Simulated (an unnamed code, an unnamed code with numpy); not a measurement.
# Band extrema and thermoelectric coefficients of AlN, part 2 of 2

How do electrons and holes move in AlN? Find the band edges, their curvature and the transport coefficients against doping.

unnamed code; DFT LDA, scalar-relativistic, plane waves, PAW.

So far. Step 5 (Band mesh and path): On this path the gap is direct, 4.42 eV, with the valence top at Γ and the conduction bottom at Γ. Step 8 (Curvature at the band edges): The refined gap is 4.417 eV, within a few meV of the value on the ground-state mesh.

The database entry behind the starting cell differs from later determinations by our own check (inner coordinate u about 0.002 short), so it need not match the best structure at ambient conditions.

### Step 9. Boltzmann transport at constant relaxation time

The bands are interpolated by star functions and summed on a fine mesh. With rigid bands and one relaxation time τ, the Seebeck coefficient is free of τ and the conductivities scale with it.

This step: DFT LDA, scalar-relativistic, plane waves, PAW (unnamed code with numpy post-processing).

Numbers from this step:

| Property | Result |
| --- | --- |
| hole density-of-states mass at 300 K | 1.71 m_e, all valleys |
| electron density-of-states mass at 300 K | 0.322 m_e, all valleys; rough where light |
| gap used | 4.417 eV |

Rigid bands, constant relaxation time; rows that the mesh does not resolve are left out; y agrees with x. Transport, by row, the first 40 of 47 rows:

| T (K) | doping (cm^-3, + holes) | mu - E_VBM (eV) | S x (uV/K) | S z (uV/K) | sigma/tau x (1/(Ω m s)) | sigma/tau z (1/(Ω m s)) | kappa_e/tau x (W/(m K s)) | kappa_e/tau z (W/(m K s)) | S² sigma/tau x (W/(m K² s)) | S² sigma/tau z (W/(m K² s)) | R_H, B along z (cm³/C) | Lorenz number (1e-8 V²/K²) | conductivity mass (m_e) | minority/majority carriers | mean S with tau ~ 1/DOS (uV/K) |
| --- | --- | --- | --- | --- | --- | --- | --- | --- | --- | --- | --- | --- | --- | --- | --- |
| 300 | -1.00e21 | 5.014 | -48.5 | -55.5 | 5.33e19 | 7.48e19 | 3.92e14 | 5.34e14 | 1.25e11 | 2.31e11 | -0.00626 | 2.42 | 0.466 | 3.30e-86 | -5.7 |
| 300 | -3.00e20 | 4.856 | -33.3 | -42 | 2.01e19 | 2.10e19 | 1.63e14 | 1.86e14 | 2.23e10 | 3.70e10 | -0.0209 | 2.79 | 0.414 | 5.00e-83 | 18.8 |
| 300 | -1.00e20 | 4.646 | -46.1 | -45.4 | 7.66e18 | 7.80e18 | 5.42e13 | 5.53e13 | 1.63e10 | 1.61e10 | -0.0626 | 2.36 | 0.366 | 5.00e-79 | -18.8 |
| 300 | -3.00e19 | 4.518 | -94.1 | -92.6 | 2.46e18 | 2.56e18 | 1.59e13 | 1.65e13 | 2.18e10 | 2.20e10 | -0.208 | 2.15 | 0.339 | 2.30e-76 | -63.9 |
| 300 | -3.00e18 | 4.411 | -257.3 | -254.9 | 2.53e17 | 2.68e17 | 1.43e12 | 1.51e12 | 1.67e10 | 1.74e10 | -2.08 | 1.88 | 0.328 | 1.50e-73 | -213.9 |
| 300 | -1.00e18 | 4.379 | -348.9 | -346.1 | 8.42e16 | 8.96e16 | 4.70e11 | 4.96e11 | 1.03e10 | 1.07e10 | -6.24 | 1.85 | 0.328 | 1.50e-72 | -303.1 |
| 300 | -1.00e17 | 4.318 | -545.8 | -543 | 8.42e15 | 8.98e15 | 4.66e10 | 4.93e10 | 2.51e9 | 2.65e9 | -62.5 | 1.84 | 0.327 | 1.60e-70 | -498.9 |
| 300 | 1.00e17 | 0.1636 | 789.7 | 738.7 | 7.96e14 | 7.32e15 | 4.84e9 | 3.33e10 | 4.97e8 | 3.99e9 | 55.9 | 1.61 | 0.948 | 1.60e-70 | 700.2 |
| 300 | 1.00e18 | 0.1039 | 591.4 | 540.4 | 7.97e15 | 7.31e16 | 4.84e10 | 3.32e11 | 2.79e9 | 2.13e10 | 5.59 | 1.61 | 0.95 | 1.60e-72 | 501.9 |
| 300 | 3.00e18 | 0.0753 | 496.9 | 446.1 | 2.39e16 | 2.18e17 | 1.46e11 | 9.97e11 | 5.91e9 | 4.35e10 | 1.86 | 1.61 | 0.952 | 1.80e-73 | 407.7 |
| 300 | 1.00e19 | 0.0432 | 393.8 | 343.5 | 8.01e16 | 7.20e17 | 4.88e11 | 3.32e12 | 1.24e10 | 8.49e10 | 0.556 | 1.63 | 0.961 | 1.60e-74 | 305.5 |
| 300 | 3.00e19 | 0.012 | 300.8 | 252.1 | 2.43e17 | 2.09e18 | 1.49e12 | 9.92e12 | 2.20e10 | 1.33e11 | 0.183 | 1.67 | 0.984 | 1.60e-75 | 215 |
| 300 | 1.00e20 | -0.0284 | 202.9 | 158.8 | 8.34e17 | 6.33e18 | 5.32e12 | 3.26e13 | 3.43e10 | 1.60e11 | 0.0531 | 1.8 | 1.06 | 9.80e-77 | 124.3 |
| 300 | 3.00e20 | -0.0811 | 127.1 | 89.2 | 2.58e18 | 1.55e19 | 1.84e13 | 9.16e13 | 4.17e10 | 1.24e11 | 0.0169 | 2.07 | 1.22 | 4.20e-78 | 57.5 |
| 300 | 1.00e21 | -0.1757 | 88.3 | 43.4 | 9.04e18 | 3.45e19 | 7.44e13 | 2.42e14 | 7.04e10 | 6.49e10 | 0.00762 | 2.48 | 1.61 | 3.30e-80 | 4.7 |
| 600 | -1.00e21 | 4.996 | -87.6 | -98.5 | 5.24e19 | 7.24e19 | 8.09e14 | 1.04e15 | 4.02e11 | 7.03e11 | -0.0063 | 2.5 | 0.477 | 2.10e-43 | 20.6 |
| 600 | -3.00e20 | 4.823 | -79 | -99.2 | 1.95e19 | 2.15e19 | 3.59e14 | 4.39e14 | 1.22e11 | 2.12e11 | -0.0211 | 3.18 | 0.419 | 2.00e-41 | 10.7 |
| 600 | -1.00e20 | 4.634 | -92.7 | -95.2 | 7.51e18 | 7.69e18 | 1.08e14 | 1.19e14 | 6.45e10 | 6.97e10 | -0.0627 | 2.45 | 0.372 | 2.30e-39 | -44.1 |
| 600 | -3.00e19 | 4.496 | -162.5 | -161.5 | 2.39e18 | 2.47e18 | 2.95e13 | 3.14e13 | 6.31e10 | 6.44e10 | -0.209 | 2.08 | 0.35 | 1.10e-37 | -114.8 |
| 600 | -1.00e19 | 4.415 | -245.7 | -244.2 | 8.11e17 | 8.43e17 | 9.44e12 | 9.99e12 | 4.90e10 | 5.03e10 | -0.625 | 1.95 | 0.343 | 1.60e-36 | -196.5 |
| 600 | -3.00e18 | 4.343 | -345.3 | -343.4 | 2.45e17 | 2.55e17 | 2.78e12 | 2.94e12 | 2.92e10 | 3.01e10 | -2.08 | 1.9 | 0.341 | 2.10e-35 | -294.8 |
| 600 | -1.00e18 | 4.284 | -438.7 | -436.8 | 8.17e16 | 8.53e16 | 9.21e11 | 9.74e11 | 1.57e10 | 1.63e10 | -6.25 | 1.89 | 0.34 | 2.00e-34 | -387.8 |
| 600 | -1.00e17 | 4.164 | -636.6 | -634.6 | 8.18e15 | 8.54e15 | 9.19e10 | 9.71e10 | 3.31e9 | 3.44e9 | -62.5 | 1.88 | 0.34 | 2.00e-32 | -585.4 |
| 600 | 1.00e17 | 0.39 | 911.8 | 835.8 | 8.74e14 | 4.95e15 | 1.45e10 | 4.77e10 | 7.26e8 | 3.46e9 | 68.6 | 1.91 | 1.26 | 2.00e-32 | 788.7 |
| 600 | 1.00e18 | 0.2709 | 713.5 | 637.4 | 8.74e15 | 4.95e16 | 1.45e11 | 4.77e11 | 4.45e9 | 2.01e10 | 6.86 | 1.91 | 1.26 | 2.00e-34 | 590.3 |
| 600 | 3.00e18 | 0.2139 | 618.9 | 542.9 | 2.62e16 | 1.48e17 | 4.36e11 | 1.43e12 | 1.00e10 | 4.37e10 | 2.29 | 1.91 | 1.26 | 2.20e-35 | 495.8 |
| 600 | 1.00e19 | 0.1511 | 515.6 | 439.6 | 8.75e16 | 4.91e17 | 1.45e12 | 4.76e12 | 2.33e10 | 9.49e10 | 0.687 | 1.92 | 1.27 | 2.00e-36 | 392.5 |
| 600 | 3.00e19 | 0.0927 | 422.2 | 346.4 | 2.63e17 | 1.45e18 | 4.39e12 | 1.42e13 | 4.69e10 | 1.74e11 | 0.23 | 1.94 | 1.28 | 2.10e-37 | 299 |
| 600 | 1.00e20 | 0.025 | 323.1 | 247.5 | 8.84e17 | 4.61e18 | 1.49e13 | 4.70e13 | 9.23e10 | 2.82e11 | 0.0703 | 2.01 | 1.33 | 1.70e-38 | 199.4 |
| 600 | 3.00e20 | -0.0463 | 241.3 | 165.9 | 2.70e18 | 1.22e19 | 4.63e13 | 1.37e14 | 1.57e11 | 3.37e11 | 0.025 | 2.17 | 1.44 | 1.50e-39 | 115.2 |
| 600 | 1.00e21 | -0.1476 | 174.4 | 100.7 | 9.45e18 | 3.02e19 | 1.57e14 | 4.07e14 | 2.87e11 | 3.07e11 | 0.00929 | 2.45 | 1.72 | 6.10e-41 | 40 |
| 900 | -1.00e21 | 4.966 | -121 | -131.4 | 5.10e19 | 6.94e19 | 1.22e15 | 1.49e15 | 7.48e11 | 1.20e12 | -0.00635 | 2.55 | 0.493 | 6.60e-29 | 23.9 |
| 900 | -3.00e20 | 4.778 | -128.4 | -152.4 | 1.86e19 | 2.15e19 | 5.46e14 | 6.68e14 | 3.07e11 | 5.00e11 | -0.0214 | 3.32 | 0.431 | 2.50e-27 | -7.2 |
| 900 | -1.00e20 | 4.604 | -150.2 | -163.6 | 7.14e18 | 7.56e18 | 1.84e14 | 2.25e14 | 1.61e11 | 2.02e11 | -0.0635 | 3.02 | 0.387 | 7.10e-26 | -69.3 |
| 900 | -3.00e19 | 4.456 | -223.1 | -229.9 | 2.27e18 | 2.38e18 | 5.06e13 | 6.06e13 | 1.13e11 | 1.26e11 | -0.211 | 2.6 | 0.366 | 1.60e-24 | -153.5 |
| 900 | -1.00e19 | 4.352 | -308.7 | -313.7 | 7.71e17 | 8.06e17 | 1.63e13 | 1.93e13 | 7.35e10 | 7.93e10 | -0.631 | 2.45 | 0.36 | 1.80e-23 | -241.2 |
| 900 | -3.00e18 | 4.252 | -409.2 | -413.6 | 2.33e17 | 2.44e17 | 4.81e12 | 5.69e12 | 3.90e10 | 4.17e10 | -2.1 | 2.4 | 0.358 | 2.20e-22 | -342.3 |
| 900 | -1.00e18 | 4.165 | -503 | -507.2 | 7.78e16 | 8.13e16 | 1.60e12 | 1.89e12 | 1.97e10 | 2.09e10 | -6.3 | 2.39 | 0.357 | 2.00e-21 | -436.2 |
| 900 | -1.00e17 | 3.986 | -701 | -705.2 | 7.78e15 | 8.14e15 | 1.60e11 | 1.88e11 | 3.82e9 | 4.05e9 | -63 | 2.38 | 0.357 | 2.00e-19 | -634.2 |
| 900 | 1.00e17 | 0.6479 | 1005 | 911.7 | 9.39e14 | 3.55e15 | 2.40e10 | 6.19e10 | 9.49e8 | 2.95e9 | 84.4 | 2.25 | 1.56 | 2.00e-19 | 849 |

Mean of the diagonal. Seebeck coefficient against p-type doping:

| p-type doping (cm^-3) | 300 K (μV/K) | 600 K (μV/K) | 900 K (μV/K) |
| --- | --- | --- | --- |
| 1.0e17 | 773 | 886 | 974 |
| 1.0e18 | 574 | 688 | 776 |
| 3.0e18 | 480 | 594 | 681 |
| 1.0e19 | 377 | 490 | 577 |
| 3.0e19 | 284 | 397 | 484 |
| 1.0e20 | 188 | 298 | 382 |
| 3.0e20 | 114 | 216 | 295 |
| 1.0e21 | 73.3 | 150 | 213 |

Density of states against energy, zero at the valence-band maximum; read off at these points:

| energy (eV) | density of states (states/eV/cell) |
| --- | --- |
| -1.500 | 2.80 |
| -1.250 | 3.57 |
| -1.000 | 4.29 |
| -0.820 | 4.86 |
| -0.750 | 3.75 |
| -0.500 | 1.91 |
| -0.250 | 0.912 |
| 0.000 | 0.0445 |
| 0.250 | 0 |
| 0.500 | 0 |
| 0.750 | 0 |
| 1.000 | 0 |
| 1.250 | 0 |
| 1.500 | 0 |
| 1.750 | 0 |
| 2.000 | 0 |
| 2.250 | 0 |
| 2.500 | 0 |
| 2.750 | 0 |
| 3.000 | 0 |
| 3.250 | 0 |
| 3.500 | 0 |
| 3.750 | 0 |
| 4.000 | 0 |
| 4.250 | 0 |
| 4.500 | 0.015 |
| 4.750 | 0.0375 |
| 5.000 | 0.307 |
| 5.250 | 0.684 |
| 5.500 | 1.35 |
| 5.750 | 1.53 |

Settings: bands on 18×18×10 points, 1433 star functions (5 a point), sums on 108×108×60; no shift of the gap.

The thermal density-of-states mass of electrons, 0.32 mₑ, agrees with 0.32 mₑ from the curvature and the valley count.

### Step 10. Summary of results

```yaml
gap: 4.417 eV, direct
valence_band_maximum: k = (0, 0, 0)
conduction_band_minimum: k = (0, 0, 0)
electron_masses_m: 0.309, 0.32, 0.32
hole_masses_m: 0.255, 4.59, 4.59
seebeck_coefficient_at_300_k_p_type_1e19_cm_minus3_x_y_z: 394, 394, 344 µV/K
```

**Reading.** AlN has a direct gap of 4.42 eV at this level, from k = (0, 0, 0) to k = (0, 0, 0), with conductivity masses of 0.32 mₑ (from the curvature) for electrons and 0.69 mₑ for holes. The conduction valley is nearly isotropic. At 1e20 cm⁻³ and 300 K the power factor over τ is larger for holes, by a factor of 4.7; equal relaxation times are assumed, which favours heavy bands. Between 1e17 and 1e18 cm⁻³ the Seebeck coefficient of holes falls by 198 µV/K, the (k/e) ln 10 = 198 µV/K a decade of a non-degenerate gas. Semilocal functionals usually give gaps that are too small, and light masses that are too light along with them. Heavy hole masses rest on level differences of a few meV, which the changing plane-wave count disturbs at this cutoff; they can be off by a quarter.

Measured cost of this study's runs, whether or not they are used above (unnamed code, LDA, AlN, 4 atoms, cutoff 420 eV), all on 1 × NVIDIA GB200 with 16 threads of Arm Neoverse V2, shared host:

| run | k-mesh | dense mesh | runs | wall time |
| --- | --- | --- | --- | --- |
| SCF | 6×6×4 | – | 1 | 2 s |
| cell relaxation | 9×9×6 | – | 2 | 3.5 to 4.1 s each |
| SCF, dense-mesh levels and bands, from a saved state | 9×9×6 | 18×18×10 | 1 | 1.6 s |
| SCF and states at listed k-points, from a saved state | 9×9×6 | – | 3 | 1.4 to 2.2 s each |

[Launcher and loader lines and one remark on files are left out of these logs.]

[Logs are printed without paths, hosts, clocks, repeated set-up lines and the standing remarks that a program may print on its own settings, such as how far it seeks lower states.]

[Hosts, paths, dates, database ids (printed as entryN), source tags and the programs' standing remarks are cut or masked in the printed files.]
